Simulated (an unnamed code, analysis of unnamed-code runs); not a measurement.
# SrClF (P4/nmm): V_Cl, q = +1

One charge state (+1) of a vacancy in SrClF (P4/nmm), run in a cell of 24 host atoms with 1 Cl taken out.

Method: plane-wave PAW DFT, LDA; relaxation and single points of a defect supercell at fixed charge in a uniform background, in the unnamed code.

**1. The starting structure**

The cell holds 23 atoms: 8 Sr, 7 Cl and 8 F. Its edges and angles: a = 8.860 Å, b = 8.860 Å, c = 8.860 Å, α = 126.1°, β = 126.1°, γ = 79.8°. It derives from SrClF (space group P4/nmm). Nearest the centre at fractional (0.322, 0.572, 0.250): Sr5 at 3.00 Å, Sr1 at 3.03 Å, Sr2 at 3.03 Å, Sr3 at 3.03 Å, Sr4 at 3.03 Å, F22 at 3.15 Å, F17 at 3.15 Å, F23 at 3.15 Å. The cell carries charge +1.

The host's dielectric constants go in as inputs: (3.08, 3.08, 3.02) for the electrons alone, (7.75, 7.75, 7.61) with the ions, computed on the host (DFPT, PBEsol, on the LDA cell), and a cell off the functional's own equilibrium shifts the ionic part.

The cell's shortest repeat is 8.0 Å.

**2. Relaxation, LDA**

Random displacements of about 0.08 Å break the site symmetry at the start, so that the relaxation can reach a distorted minimum if there is one. Forces are taken at the zone centre alone. The cell holds 1 electron fewer than the neutral one, with a uniform background that keeps it neutral on the whole.

The input, qp1.relax_smeared/input.yaml:

```yaml
crystal:
  lattice:
    - [-4.01812889, 4.01812889, 6.79821378]
    - [4.01812889, -4.01812889, 6.79821378]
    - [4.01812889, 4.01812889, -6.79821378]
  atoms:
    - { symbol: Sr, position: [0.14902938, 0.39902938, 0.75] }
    - { symbol: Sr, position: [0.14902938, 0.89902938, 0.25] }
    - { symbol: Sr, position: [0.64902938, 0.39902938, 0.25] }
    - { symbol: Sr, position: [0.64902938, 0.89902938, 0.75] }
    - { symbol: Sr, position: [0.10097062, 0.35097062, 0.25] }
    - { symbol: Sr, position: [0.10097062, 0.85097062, 0.75] }
    - { symbol: Sr, position: [0.60097062, 0.35097062, 0.75] }
    - { symbol: Sr, position: [0.60097062, 0.85097062, 0.25] }
    - { symbol: Cl, position: [0.32194763, 0.07194763, 0.75] }
    - { symbol: Cl, position: [0.32194763, 0.57194763, 0.25] }
    - { symbol: Cl, position: [0.82194763, 0.07194763, 0.25] }
    - { symbol: Cl, position: [0.82194763, 0.57194763, 0.75] }
    - { symbol: Cl, position: [0.42805237, 0.17805237, 0.25] }
    - { symbol: Cl, position: [0.42805237, 0.67805237, 0.75] }
    - { symbol: Cl, position: [0.92805237, 0.17805237, 0.75] }
    - { symbol: Cl, position: [0.92805237, 0.67805237, 0.25] }
    - { symbol: F, position: [0.25, 0.25, 0.5] }
    - { symbol: F, position: [0.25, 0.75, 0.0] }
    - { symbol: F, position: [0.75, 0.25, 0.0] }
    - { symbol: F, position: [0.75, 0.75, 0.5] }
    - { symbol: F, position: [0.0, 0.0, 0.0] }
    - { symbol: F, position: [0.0, 0.5, 0.5] }
    - { symbol: F, position: [0.5, 0.0, 0.5] }
    - { symbol: F, position: [0.5, 0.5, 0.0] }
  supercell: [1, 1, 1]
  defects: [{ vacancy: 9 }]
total_charge: 1
basis:
  ecutwfc: 420
  xc_grid: 2
hamiltonian:
  xc: lda
kpoints:
  mp_grid: { grid: [1, 1, 1] }
scf:
  occupations: { method: fermi_dirac, width: 0.01 }
  max_iter: 100
output:
  forces: true
  charged_corrections: { epsilon: [3.08, 3.08, 3.02], static_epsilon: [7.75, 7.75, 7.61] }
relax:
  f_tol: 0.01
  max_steps: 80
  random_displacement: { amplitude: 0.08, seed: 7 }
checkpoint:
  write: "../qp1.relax_smeared.run"
  compress: false
  write_wavefunctions: true
  write_every: 100000
```

Run with:

```sh
$ dft run input.yaml --threads 4 --pin off --max-ram 7536MiB --backend cpu --events-out ev --progress --plain --runs-dir out
```

Numbers of over 12 decimals in the logs are rounded to 6 here.

What it wrote:

```text
[... repeated set-up lines and file paths are left out, and long positions are rounded to six places ...]
Engine: dft, x86_64-unknown-linux-gnu
Pseudopotentials: kind: paw
Pseudopotential: Sr, paw, valence charge 10, recommended cutoff 420 eV (normal), Sr.paw
Pseudopotential: Cl, paw, valence charge 7, recommended cutoff 420 eV (normal), Cl.paw
Pseudopotential: F, paw, valence charge 7, recommended cutoff 420 eV (normal), F.paw
Functional definition: SPW92
  exchange = slater_x
  correlation = pw_c
Crystal: 23 atoms, lattice volume = 439.038 Å³
Basis set: ecut = 420 eV, 8603 PW (Γ), exchange–correlation on 120×120×120 points (8 copies of the dense FFT grid, shifted against one another)
Bands: 115, of which v1, the nominal top of the filled ones, is band 92 counted from 1 (91 counted from 0)
Symmetry: 1 space group operations
k-points: 1
Non-local potential: Sr, projectors of the file, l = 0: 3, l = 1: 2, l = 2: 2
Non-local potential: Cl, projectors of the file, l = 0: 2, l = 1: 2, l = 2: 2
Non-local potential: F, projectors of the file, l = 0: 2, l = 1: 2, l = 2: 1
PAW form: soft (Blöchl's): semilocal exchange-correlation on the pseudo side does not see the compensation charge
PAW frozen core: Sr, regenerated for the run's functional, and the local potential with it (the file was generated under x = pbe(κ = 0.804, μ = 0.219515), c = pbe(β = 0.066725))
PAW frozen core: Cl, regenerated for the run's functional, and the local potential with it (the file was generated under x = pbe(κ = 0.804, μ = 0.219515), c = pbe(β = 0.066725))
PAW frozen core: F, regenerated for the run's functional, and the local potential with it (the file was generated under x = pbe(κ = 0.804, μ = 0.219515), c = pbe(β = 0.066725))
PAW one-centre angular grid: Sr, 110 points (default); XC on 64 Gauss nodes
PAW one-centre angular grid: Cl, 110 points (default); XC on 64 Gauss nodes
PAW one-centre angular grid: F, 110 points (default); XC on 64 Gauss nodes
Initial density: superposition of atomic densities (neutral atoms scaled as one to the charged cell's electrons: chi_scale 0, normalization atom), corrected by the library's trained network
Initial wavefunctions: pseudopotential atomic-orbital guess
Functional: x = slater, c = lda
SCF iter   1: F=—  HF=-41275.006372 eV  |F-HF|=—  |Δ(HF+E_count)|=         —  Δρ=7.73e-3  dr2=8.38e-1  ethr=1.77e-3  ⟨swp⟩=11.0  Hψ=711  notcnv=0  defer=6
preconditioner: auto → Resta (q_TF=auto, 2.360 Å⁻¹)  ε∞=3.2  [insulator: Δε(μ)=4.183 eV  Ē_g=15.504 eV  σ=0.010 eV  W_gap=1.00  n_scr=88 (ndim 8)  ℏωp=23.0 eV  f_vac=0.020  D(μ)=0.00/eV (n_scr^D=0)  ε∞_Penn≈3.2]
SCF iter   2: F=—  HF=-41274.805455 eV  |F-HF|=—  |Δ(HF+E_count)|=   2.01e-1  Δρ=4.12e-3  dr2=2.66e-1  ethr=4.55e-4  ⟨swp⟩=3.0  Hψ=143  notcnv=0  defer=18
SCF iter   3: F=—  HF=-41274.737952 eV  |F-HF|=—  |Δ(HF+E_count)|=   6.75e-2  Δρ=3.37e-3  dr2=5.27e-2  ethr=1.44e-4  ⟨swp⟩=4.0  Hψ=182  notcnv=0  defer=18
SCF iter   4: F=—  HF=-41274.732535 eV  |F-HF|=—  |Δ(HF+E_count)|=   5.42e-3  Δρ=1.62e-3  dr2=1.03e-2  ethr=2.86e-5  ⟨swp⟩=3.0  Hψ=188  notcnv=0  defer=18
SCF iter   5: F=—  HF=-41274.733576 eV  |F-HF|=—  |Δ(HF+E_count)|=   1.04e-3  Δρ=2.41e-4  dr2=5.36e-4  ethr=5.58e-6  ⟨swp⟩=3.0  Hψ=186  notcnv=0  defer=18
SCF iter   6: F=—  HF=-41274.735081 eV  |F-HF|=—  |Δ(HF+E_count)|=   1.51e-3  Δρ=8.90e-5  dr2=4.84e-5  ethr=2.91e-7  ⟨swp⟩=3.0  Hψ=166  notcnv=0  defer=18
SCF iter   7: F=—  HF=-41274.735147 eV  |F-HF|=—  |Δ(HF+E_count)|=   6.54e-5  Δρ=7.36e-5  dr2=1.47e-5  ethr=2.63e-8  ⟨swp⟩=2.0  Hψ=182  notcnv=0  defer=18
SCF iter   8: F=-41274.735145 eV  HF=-41274.735146 eV  |F-HF|=5.29e-7  |Δ(HF+E_count)|=   1.21e-6  Δρ=2.42e-5  dr2=1.70e-6  ethr=1.36e-9  ⟨swp⟩=3.0  Hψ=484  notcnv=0
SCF 1 converged in 8 iterations: F = -41274.735145 eV  dr2 = 1.70e-6
  greatest PAW one-centre occupation: 0.987 electrons in one spin orbital (limit 2), on the Sr atom at site 3 (counted from 0), in its partial waves of l = 0
relax step   1: F+E_penalty+E_count = -41274.73514510 eV  Δ(F+E_penalty+E_count) = +0.000e0 eV  max|allowed force component| = 1.109e0 eV/Å  Δτ_max = 0.0000 Å  (8 SCF iters, dr2 threshold 2.50e-6 eV, accepted)
[... the SCF cycles and remarks between the steps are left out from here to the last step ...]
relax step   2: F+E_penalty+E_count = -41275.20850658 eV  Δ(F+E_penalty+E_count) = -4.734e-1 eV  max|allowed force component| = 1.048e0 eV/Å  Δτ_max = 0.1994 Å  (6 SCF iters, dr2 threshold 7.69e-5 eV, accepted)
relax step   3: F+E_penalty+E_count = -41275.46225971 eV  Δ(F+E_penalty+E_count) = -2.538e-1 eV  max|allowed force component| = 5.320e-2 eV/Å  Δτ_max = 0.0831 Å  (5 SCF iters, dr2 threshold 6.86e-5 eV, accepted)
relax step   4: F+E_penalty+E_count = -41275.46404834 eV  Δ(F+E_penalty+E_count) = -1.789e-3 eV  max|allowed force component| = 7.611e-3 eV/Å  Δτ_max = 0.0107 Å  (6 SCF iters, dr2 threshold 1.77e-7 eV, accepted)
iter 1 solved again at ethr=3.86e-11 eV; its pass at ethr=3.10e-3 eV (dr2=7.09e-8 eV) is discarded
SCF iter   1: F=—  HF=-41275.464048 eV  |F-HF|=—  |Δ(HF+E_count)|=         —  Δρ=2.88e-6  dr2=7.12e-8  ethr=3.86e-11  ⟨swp⟩=1.0  Hψ=322  notcnv=0  defer=14
SCF iter   2: F=-41275.464048 eV  HF=-41275.464048 eV  |F-HF|=4.44e-8  |Δ(HF+E_count)|=   4.07e-8  Δρ=1.76e-6  dr2=3.50e-8  ethr=3.86e-11  ⟨swp⟩=4.0  Hψ=293  notcnv=0
SCF 5 converged in 2 iterations: F = -41275.464048 eV  dr2 = 3.50e-8
relax step   5: F+E_penalty+E_count = -41275.46404834 eV  Δ(F+E_penalty+E_count) = -6.497e-9 eV  max|allowed force component| = 7.607e-3 eV/Å  Δτ_max = 0.0000 Å  (2 SCF iters, accepted)
NSCF: frozen V_eff on 1 k-points
the band table was solved once a step of the walk had ended and its energy, with any forces and stress, was formed, with the checks that follow a solve (590 applications of the Hamiltonian). They found nothing against the state; [...]
SCF converged after 2 iterations
Free energy (F): -41275.464048 eV
Harris-Foulkes:  -41275.464048 eV  (|F-HF|=4.44e-8)
Internal energy: -41275.464048 eV  (E = F + TS)
E sigma→0 (E₀):  -41275.464048 eV
Fermi energy:    7.118284 eV
--- Per-component energies (eV) ---
  E_band       = -945.218231
  E_kinetic    = 4746.342165
  E_local      = -12528.687433  (includes V_loc(G=0)·N_el)
  E_nonlocal   = 2465.059024
  E_hartree    = 4103.120135
  E_xc         = -2745.238409
  E_vxc        = -2962.019778  (∫ρ·V_xc dr)
  E_paw        = -26654.539144  (= ΣΔE_a)
  E_vpaw       = -872.166108  (= ΣTr[D̂ρ^β])
  E_aug_tail   = 0.016939  (compensation charges beyond the density's cutoff)
  E_ewald      = -10666.129864
  E_core_change = 4.592539  (= ΣΔE_core)
  E_smearing   = -0.000000  (= −TS)
  E_closure    = 0.000000  (closes the sum)
  E_deformation_potential = 14.963840  (in the stress; not in F)
  Σ components = -41275.464048   (vs F -41275.464048, Δ=0.00e0)
--- Forces (eV/Å), atoms counted from 1 ---
  atom   1  Sr     0.00040331     0.00145446    -0.00530616
  atom   2  Sr    -0.00108440    -0.00058221    -0.00365688
  atom   3  Sr     0.00031958    -0.00203197    -0.00383862
  atom   4  Sr    -0.00122017    -0.00060311    -0.00258835
  atom   5  Sr    -0.00079160     0.00022521     0.00648208
  atom   6  Sr     0.00216937    -0.00085630     0.00277722
  atom   7  Sr     0.00049000     0.00085265     0.00332445
  atom   8  Sr     0.00145744    -0.00045114    -0.00760496
  atom   9  Cl     0.00008326     0.00018753    -0.00202634
  atom  10  Cl    -0.00022129     0.00004185    -0.00332888
  atom  11  Cl     0.00068441    -0.00222702    -0.00132975
  atom  12  Cl    -0.00129553     0.00169709     0.00305804
  atom  13  Cl     0.00137523     0.00215708     0.00215867
  atom  14  Cl    -0.00113398    -0.00019371     0.00202208
  atom  15  Cl     0.00103308    -0.00085476     0.00287353
  atom  16  F     -0.00108982    -0.00038188    -0.00084879
  atom  17  F     -0.00112790     0.00451132    -0.00009873
  atom  18  F     -0.00156251    -0.00027403    -0.00068595
  atom  19  F     -0.00148497    -0.00298327     0.00259367
  atom  20  F      0.00007911     0.00063658     0.00030935
  atom  21  F      0.00109312     0.00077891    -0.00067440
  atom  22  F     -0.00210767    -0.00006351     0.00308859
  atom  23  F      0.00393674    -0.00103281     0.00334783
  max |Σ_I F_I| component: 4.77e-5 eV/Å
--- Charged-cell corrections in eV (Makov–Payne, q = +1.000 e, ε = [7.750, 7.750, 7.610]) ---
  F (periodic)     = -41275.464048  (uncorrected; the corrections below are reported, never added to it)
  E_corr1          = +0.354725  (monopole, q²α_M/2ε̄L, of the cell on which ε is isotropic)
  F Makov-Payne    = -41275.109323  (F + E_corr1; no measured alignment; for a localised charge, not one spread in a band: unchecked)
  no potential alignment in this run, which stands beside a crystal: run the host's input off dft write-host-input, and read the two finished runs by dft place-levels (neither reads a slab, a wire or a sheet, whose cell leaves a vacuum)
--- Band table (eV) ---
  k-point 0: bands = ["-26.7599", "-26.7194", "-26.6912", "-26.6911", [... 107 left out ...] "13.3302", "13.4612", "13.4669", "13.4670"]
--- Relaxed structure (5 steps of the walk, 5 accepted, 0 SCFs on fresh bases) ---
  F+E_penalty+E_count = -41275.46404834 eV   max|allowed force component| = 7.607e-3 eV/Å
  atoms:
    - { symbol: Sr, position: [0.141572, 0.393553, 0.736562] }
    - { symbol: Sr, position: [0.141581, 0.906218, 0.249282] }
    - { symbol: Sr, position: [0.654277, 0.393495, 0.249331] }
    - { symbol: Sr, position: [0.654243, 0.906195, 0.762012] }
    - { symbol: Sr, position: [0.094802, 0.346773, 0.249188] }
    - { symbol: Sr, position: [0.098715, 0.850627, 0.749223] }
    - { symbol: Sr, position: [0.598672, 0.350583, 0.749206] }
    - { symbol: Sr, position: [0.599869, 0.851707, 0.249258] }
    - { symbol: Cl, position: [0.320118, 0.072077, 0.749247] }
    - { symbol: Cl, position: [0.817782, 0.069730, 0.249282] }
    - { symbol: Cl, position: [0.820287, 0.572025, 0.749407] }
    - { symbol: Cl, position: [0.420465, 0.190855, 0.249258] }
    - { symbol: Cl, position: [0.420474, 0.672386, 0.730744] }
    - { symbol: Cl, position: [0.938833, 0.190787, 0.767542] }
    - { symbol: Cl, position: [0.938820, 0.672465, 0.249241] }
    - { symbol: F, position: [0.248365, 0.250121, 0.499488] }
    - { symbol: F, position: [0.250199, 0.745124, 0.006311] }
    - { symbol: F, position: [0.747903, 0.250112, -0.000933] }
    - { symbol: F, position: [0.735938, 0.745000, 0.492218] }
    - { symbol: F, position: [-0.001894, -0.000149, -0.000983] }
    - { symbol: F, position: [-0.001870, 0.500282, 0.499411] }
    - { symbol: F, position: [0.493037, -0.012202, 0.492098] }
    - { symbol: F, position: [0.493060, 0.502069, 0.006393] }
```

Run time: 4.2 s. Hardware: 4 threads of AMD EPYC 9R14 (Zen 4), shared host; peak memory 0.56 GiB.

Step by step:

```tsv
step	energy less that of the first step (eV)	largest force component (eV/Å)
1	0.0000	1.1092
2	-0.4734	1.0476
3	-0.7271	0.0532
4	-0.7289	0.0076
5	-0.7289	0.0076
```

The atoms that moved most (Å, from the sites as typed, ahead of the random displacement, the mean shift of all atoms taken out):

```tsv
atom	dx	dy	dz	length
Cl13	-0.074	-0.074	0.054	0.118
Cl12	0.074	-0.074	0.053	0.118
Cl14	0.074	0.073	0.054	0.117
Cl15	-0.074	0.073	0.053	0.117
F22	-0.058	0.000	-0.064	0.086
F23	0.057	0.000	-0.064	0.085
F19	0.000	-0.057	-0.064	0.085
F17	0.000	0.057	-0.062	0.084
```

Final coordinates:

```xyz
23
Lattice="-4.0181 4.0181 6.7982 4.0181 -4.0181 6.7982 4.0181 4.0181 -6.7982" Properties=species:S:1:pos:R:3 pbc="T T T"
Sr    3.9721    1.9471   -1.3694
Sr    4.0741   -2.0708    5.4285
Sr   -0.0460    2.0497    5.4280
Sr    4.0742    2.0495    5.4279
Sr    2.0137   -0.0112    1.3079
Sr    6.0318   -0.0108    1.3605
Sr    2.0136    4.0073    1.3600
Sr    2.0135   -0.0104    8.1736
Cl    2.0139    4.0072   -2.4273
Cl   -2.0041    4.0074    4.3388
Cl    2.0137    4.0088    4.3706
Cl    0.0790    1.9242    2.4614
Cl    3.9484    1.9240    2.4617
Cl    0.0783    6.0898    2.4615
Cl   -0.0688    2.0717    9.2595
F     2.0141    2.0000   -0.0068
F     2.0140   -1.9633    6.7235
F    -2.0039    1.9964    6.7911
F     2.0142    1.9414    6.7215
F     0.0031   -0.0110   -0.0072
F     4.0244   -0.0110   -0.0068
F    -0.0528    4.0074   -0.0766
F     0.0619   -0.0105    6.7216
```

The largest force component ends at 0.0076 eV/Å, within the tolerance of 0.01 eV/Å. The energy fell by 0.73 eV, counted from the randomly displaced start.

The atoms nearest to the centre after the run:

```tsv
atom	distance (Å)
F19	3.044
F23	3.048
F22	3.053
F17	3.059
Sr5	3.069
Sr3	3.087
Sr4	3.093
Sr1	3.101
Sr2	3.108
```

[end of part 1 of 2]

[Logs are printed without paths, hosts, clocks, repeated set-up lines and the standing remarks that a program may print on its own settings, such as how far it seeks lower states.]

[Hosts, paths, dates, database ids (printed as entryN), source tags and the programs' standing remarks are cut or masked in the printed files.]

[A defect's name tells the site on which it was built; relaxed atoms can leave that site.]

[For some hosts the program warned that the k-mesh of the response run may be too coarse for force constants and the static dielectric constant; such warnings are not shown here.]
